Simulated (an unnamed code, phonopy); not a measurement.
Computed results, one entry a study.

```
Quasi-harmonic thermodynamics of AgI (F-43m)
1.0
     0.00000    3.39562    3.39562
     3.39562    0.00000    3.39562
     3.39562    3.39562    0.00000
Ag I
1 1
Direct
  0.00000 0.00000 0.00000
  0.25000 0.25000 0.25000
# method: DFT RPBE, scalar-relativistic, plane waves, PAW
# program: the unnamed code and phonopy 4.10.0
# settings of one run: cutoff 487.2 eV, 8×8×8 k-mesh, fixed occupations, highest temperature 500 K, 2×2×2 q-mesh
# cost: 6 runs, 8 min in all on 4 threads of Arm Neoverse V1, shared host (the runs of this entry)
# notes: The database entry behind the starting cell differs from later determinations by our own check (about 0.3 % short). The program’s warnings: phonon interpolation lacks quadrupole term and thermal expansion settings. Between 298.15 and 500 K the bulk modulus falls by 41 % and the Grüneisen parameter grows; in this range the quasi-harmonic approximation, which lacks anharmonicity at fixed volume, tends to overshoot.
# settings of these figures: RPBE, 487.2 eV, k 8×8×8, q 2×2×2
# volume expansion coefficient at 298 K: 122.5 1e-6/K
# C_P at 298 K: 26.24 J/mol-atom/K
# entropy at 298 K: 59.54 J/mol-atom/K
# isothermal bulk modulus at 298 K: 13.66 GPa
# Grüneisen parameter at 298 K: 1.642
# volume at 298 K: 40.30 Å³/atom
# principal linear expansion coefficients at 298 K: 40.85, 40.85, 40.85 1e-6/K
```

[Logs are printed without paths, hosts, clocks, repeated set-up lines and the standing remarks that a program may print on its own settings, such as how far it seeks lower states.]

[Hosts, paths, dates, database ids (printed as entryN), source tags and the programs' standing remarks are cut or masked in the printed files.]

[A step with changed settings may run another functional than the one named; its input shows which.]
